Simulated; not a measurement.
# CrWN2: parallel and opposed starts, part 2 of 2

Wanted: the moments of CrWN2 and the energy of each order that was tried.

Plane-wave spin-polarised DFT; first run at LDA with U = 3.5 eV on Cr d; each input names its own settings.

So far, largest site moment (μB): step 2 (start 1: ferro +) 2.88; step 3 (order 2, typed as antiferro q=(0,1/2,1/2) +−) 2.81.

In doubt: couplings from runs with rigid moments are approximate, which bears on exchange couplings and what follows from them.

## 5. Order 4, typed as antiferro q=(0,0,1/2) +−

Level of this step: LDA with U = 3.5 eV on Cr d; plane-wave spin-polarised DFT, collinear, default PAW files, self-consistent single point.

A self-consistent run from these starting moments shows which magnetic state they lead to.

To compare like with like, the orbital state of the lowest run so far is carried over.

This order needs a doubled cell of 8 atoms.

This run holds the same structure in another cell (b 11.158 → 5.579 Å, c 10.786 → 11.158 Å, α 14.8 → 29.7°, β 26.0 → 29.7°).

File input.yaml:

```yaml
crystal:
  lattice:
    - [1.4284568561, 0.8247199504, 5.3295469576]
    - [-1.4284568561, 0.8247199504, 5.3295469576]
    - [0.0, -3.2988798016, 10.6590939152]
  atoms:
    - { symbol: Cr, position: [0.832094, 0.832094, 0.416047], spin: 3.0 }
    - { symbol: Cr, position: [0.832094, 0.832094, 0.916047], spin: -3.0 }
    - { symbol: W, position: [0.998388, 0.998388, 0.499194] }
    - { symbol: W, position: [0.998388, 0.998388, 0.999194] }
    - { symbol: "N", position: [0.416951, 0.416951, 0.2084755] }
    - { symbol: "N", position: [0.416951, 0.416951, 0.7084755] }
    - { symbol: "N", position: [0.247368, 0.247368, 0.123684] }
    - { symbol: "N", position: [0.247368, 0.247368, 0.623684] }
magnetization:
  spin_polarized: true
kpoints:
  mp_grid: { grid: [12, 12, 6] }
hamiltonian:
  xc: lda
  hubbard:
    occupation_matrices:
      a0_more:
        matrix:
          - [0.9506, -0.001, -0.0006, 0.0048, 0.0084]
          - [-0.001, 0.7342, 0.0445, 0.0329, -0.1596]
          - [-0.0006, 0.0445, 0.6828, -0.1975, 0.0329]
          - [0.0048, 0.0329, -0.1975, 0.8313, 0.0318]
          - [0.0084, -0.1596, 0.0329, 0.0318, 0.868]
      a0_less:
        matrix:
          - [0.1332, 0.0024, 0.0014, 0.0035, 0.006]
          - [0.0024, 0.1689, -0.0032, 0.0033, 0.0589]
          - [0.0014, -0.0032, 0.1725, 0.0551, 0.0033]
          - [0.0035, 0.0033, 0.0551, 0.1232, 0.0017]
          - [0.006, 0.0589, 0.0033, 0.0017, 0.1251]
    sites:
      - { site: 0, l: d, u_eff: 3.5, starting_ns: [{ spin: up, occupation_matrix: a0_more }, { spin: down, occupation_matrix: a0_less }] }
      - { site: 1, l: d, u_eff: 3.5, starting_ns: [{ spin: up, occupation_matrix: a0_less }, { spin: down, occupation_matrix: a0_more }] }
scf:
  occupations: { method: fermi_dirac, width: 0.05 }
  lower_state_search: "off"
checkpoint:
  write: ground.run
  compress: false
  write_wavefunctions: false
  write_every: 100000
```

Command:

```sh
dft run input.yaml --threads 2 --pin off --max-ram 5120MiB --backend cpu --events-out ev --progress --plain --runs-dir out
```

Numbers of over 12 decimals in the logs are rounded to 6 here.

What it wrote:

```text
[...]
Crystal: 8 atoms, lattice volume = 75.343 Å³
Basis set: ecut = 420 eV, 1487 PW (Γ), FFT grids on a1−a2, a2, −a1−a2+a3
Bands: 50, of which v1, the nominal top of the filled ones, is band 38 counted from 1 (37 counted from 0)
Symmetry: 1 space group operations
k-points: 436 of 864 (time reversal used)
[...]
Free energy (F): -28400.318529 eV
[...]
Internal energy: -28400.290306 eV  (E = F + TS)
E sigma→0 (E₀):  -28400.304417 eV
Entropy (-TS):   -0.028223 eV (-3.528 meV/atom)
Fermi energy:    20.416396 eV
[...]
--- Specified on-site occupations, and those of the state reported ---
  electrons in the specified blocks: 9.5796 specified, 9.5766 found
[...]
Occupation matrices written to <dir>
[key lines of the parts left out:]
SCF converged after 20 iterations
Magnetization: 0.0000 μB (38.0000 up, 38.0000 down)
```

Wall time 2.9 min (2 threads of Arm Neoverse V2, shared host); peak memory 2.3 GiB; 5.7 min of CPU time.

The run ends antiferromagnetic, with moments up to 2.81 μB, 36.0 meV an atom below the first run in free energy.

## 6. Run 5 (ferro +)

An open shell under U can end in several orbital states, so this order is run again from the occupation matrices of the lowest run so far.

File input.yaml:

```yaml
crystal:
  lattice:
    - [1.4284568561, 0.8247199504, 5.3295469576]
    - [-1.4284568561, 0.8247199504, 5.3295469576]
    - [0.0, -1.6494399008, 5.3295469576]
  atoms:
    - { symbol: Cr, position: [0.832094, 0.832094, 0.832094], spin: 3.0 }
    - { symbol: W, position: [0.998388, 0.998388, 0.998388] }
    - { symbol: "N", position: [0.416951, 0.416951, 0.416951] }
    - { symbol: "N", position: [0.247368, 0.247368, 0.247368] }
magnetization:
  spin_polarized: true
kpoints:
  mp_grid: { grid: [12, 12, 12] }
hamiltonian:
  xc: lda
  hubbard:
    occupation_matrices:
      a0_more:
        matrix:
          - [0.9506, -0.001, -0.0006, 0.0048, 0.0084]
          - [-0.001, 0.7342, 0.0445, 0.0329, -0.1596]
          - [-0.0006, 0.0445, 0.6828, -0.1975, 0.0329]
          - [0.0048, 0.0329, -0.1975, 0.8313, 0.0318]
          - [0.0084, -0.1596, 0.0329, 0.0318, 0.868]
      a0_less:
        matrix:
          - [0.1332, 0.0024, 0.0014, 0.0035, 0.006]
          - [0.0024, 0.1689, -0.0032, 0.0033, 0.0589]
          - [0.0014, -0.0032, 0.1725, 0.0551, 0.0033]
          - [0.0035, 0.0033, 0.0551, 0.1232, 0.0017]
          - [0.006, 0.0589, 0.0033, 0.0017, 0.1251]
    sites:
      - { site: 0, l: d, u_eff: 3.5, starting_ns: [{ spin: up, occupation_matrix: a0_more }, { spin: down, occupation_matrix: a0_less }] }
scf:
  occupations: { method: fermi_dirac, width: 0.05 }
  lower_state_search: "off"
checkpoint:
  write: ground.run
  compress: false
  write_wavefunctions: false
  write_every: 100000
```

What it wrote:

```text
[...]
Crystal: 4 atoms, lattice volume = 37.672 Å³
Basis set: ecut = 420 eV, 749 PW (Γ), FFT grids on a1−a3, a2−a3, a3
Bands: 25, of which v1, the nominal top of the filled ones, is band 19 counted from 1 (18 counted from 0)
Symmetry: 1 space group operations
k-points: 868 of 1728 (time reversal used)
[...]
Free energy (F): -14200.015268 eV
[...]
Internal energy: -14200.003317 eV  (E = F + TS)
E sigma→0 (E₀):  -14200.009292 eV
Entropy (-TS):   -0.011951 eV (-2.988 meV/atom)
Fermi energy:    20.545902 eV
[...]
--- Specified on-site occupations, and those of the state reported ---
  electrons in the specified blocks: 4.7898 specified, 4.7831 found
[...]
Occupation matrices written to <dir>
[key lines of the parts left out:]
SCF converged after 17 iterations
Magnetization: 3.6291 μB (20.8146 up, 17.1854 down)
```

Run time: 2.5 min. Hardware: 2 threads; peak memory 1.8 GiB; 4.9 min of CPU time.

The run ends ferromagnetic, with moments up to 2.88 μB.

It ends on the same state as the earlier run of this order.

## 7. Energies of the orders

Lowest of the starts tried; no proof of the ground state. Ranking, by row:

| typed order | final state | order kept | energy over the lowest (meV an atom) | energy (meV a magnetic atom) | largest moment (μB) | net moment (μB a cell) | atoms |
| --- | --- | --- | --- | --- | --- | --- | --- |
| antiferro q=(0,1/2,1/2) +- | antiferromagnetic | yes | 0 | 0 | 2.814 | 0 | 8 |
| antiferro q=(0,0,1/2) +- | antiferromagnetic | yes | 5.821 | 23.28 | 2.813 | 0 | 8 |
| ferro + | ferromagnetic | yes | 41.82 | 167.3 | 2.877 | 3.629 | 4 |

## 8. Check by the couplings

Couplings from a run on the lowest state (rigid moments), the nearest shells, then any above a tenth of the largest J:

| pair | distance (Å) | mean J (meV) | range within the shell (meV) |
| --- | --- | --- | --- |
| Cr–Cr | 2.86 | -17.1 | 6.6 |
| Cr–Cr | 4.95 | -1.86 | 2.3 |
| Cr–Cr | 5.58 | 0.358 | 0.68 |
| Cr–Cr | 5.71 | -2.03 | 3.5 |
| Cr–Cr | 6.27 | 1.26 | 2.4 |
| Cr–Cr | 6.89 | 0.456 | 0.63 |
| Cr–Cr | 7.56 | 0.151 | 0.69 |
| Cr–Cr | 7.99 | -0.539 | 0.18 |

With E = −Σ J e·e over ordered pairs, summed pair by pair out to 11.43 Å, the orders cost (meV a magnetic atom):

| typed order | self-consistent | from the couplings |
| --- | --- | --- |
| antiferro q=(0,1/2,1/2) +- | 0.0 | 0.0 |
| antiferro q=(0,0,1/2) +- | 23.3 | 37.8 |
| ferro + | 167.3 | 159.0 |

## 9. What came out

| Property | Result |
| --- | --- |
| lowest state found | antiferromagnetic (typed antiferro q=(0,1/2,1/2) +−) |
| largest site moment in that state | 2.81 μB |
| net moment a cell in that state | 0 μB |
| next state | antiferromagnetic, 23.3 meV a magnetic atom higher |

Of the runs that finished, the antiferromagnetic state from the start «antiferro q=(0,1/2,1/2) +−» lies lowest, with moments up to 2.81 μB, 23 meV a magnetic atom below the next, another antiferromagnetic state. The moments on Cr change by no more than 3 % between the orders, so they keep their size. A coupling run on the lowest state with moments reads a negative rotation (-18 meV a cell at q = (0.00, 0.25, 0.00) of its cell, a point of a coarse mesh), so another order, collinear or not, may lie lower; for orders in the ranking the self-consistent energies outweigh this reading. The couplings rank the orders as the self-consistent runs do; the largest miss is 14.5 meV, on an order at 23.3 meV. Not in the ranking, since the run did not finish: «antiferro q=(1/2,1/2,1/2) +−».

What this leaves open: Only free energies at a smearing of 0.05 eV are compared; with states at the Fermi level the differences shift at zero width. Only 3 distinct collinear end states were compared; further patterns, canted and longer-period orders are not in the ranking. The cell is a computed entry of a database, at its computed volume; whether it is the phase that this substance takes at low temperature was not checked, so the results belong to this structure alone. The program's own search for lower states was off in the run that this rests on.

[Logs and program files are shortened in this print: banners, set-up blocks, solver, clock and traceback lines can be left out without a mark of their own.]

[Logs are printed without paths, hosts, clocks, repeated set-up lines and the standing remarks that a program may print on its own settings, such as how far it seeks lower states.]

[Hosts, paths, dates, database ids (printed as entryN), source tags and the programs' standing remarks are cut or masked in the printed files.]

[Where a cell is said to come from a database of computed structures, the database is the Materials Project.]
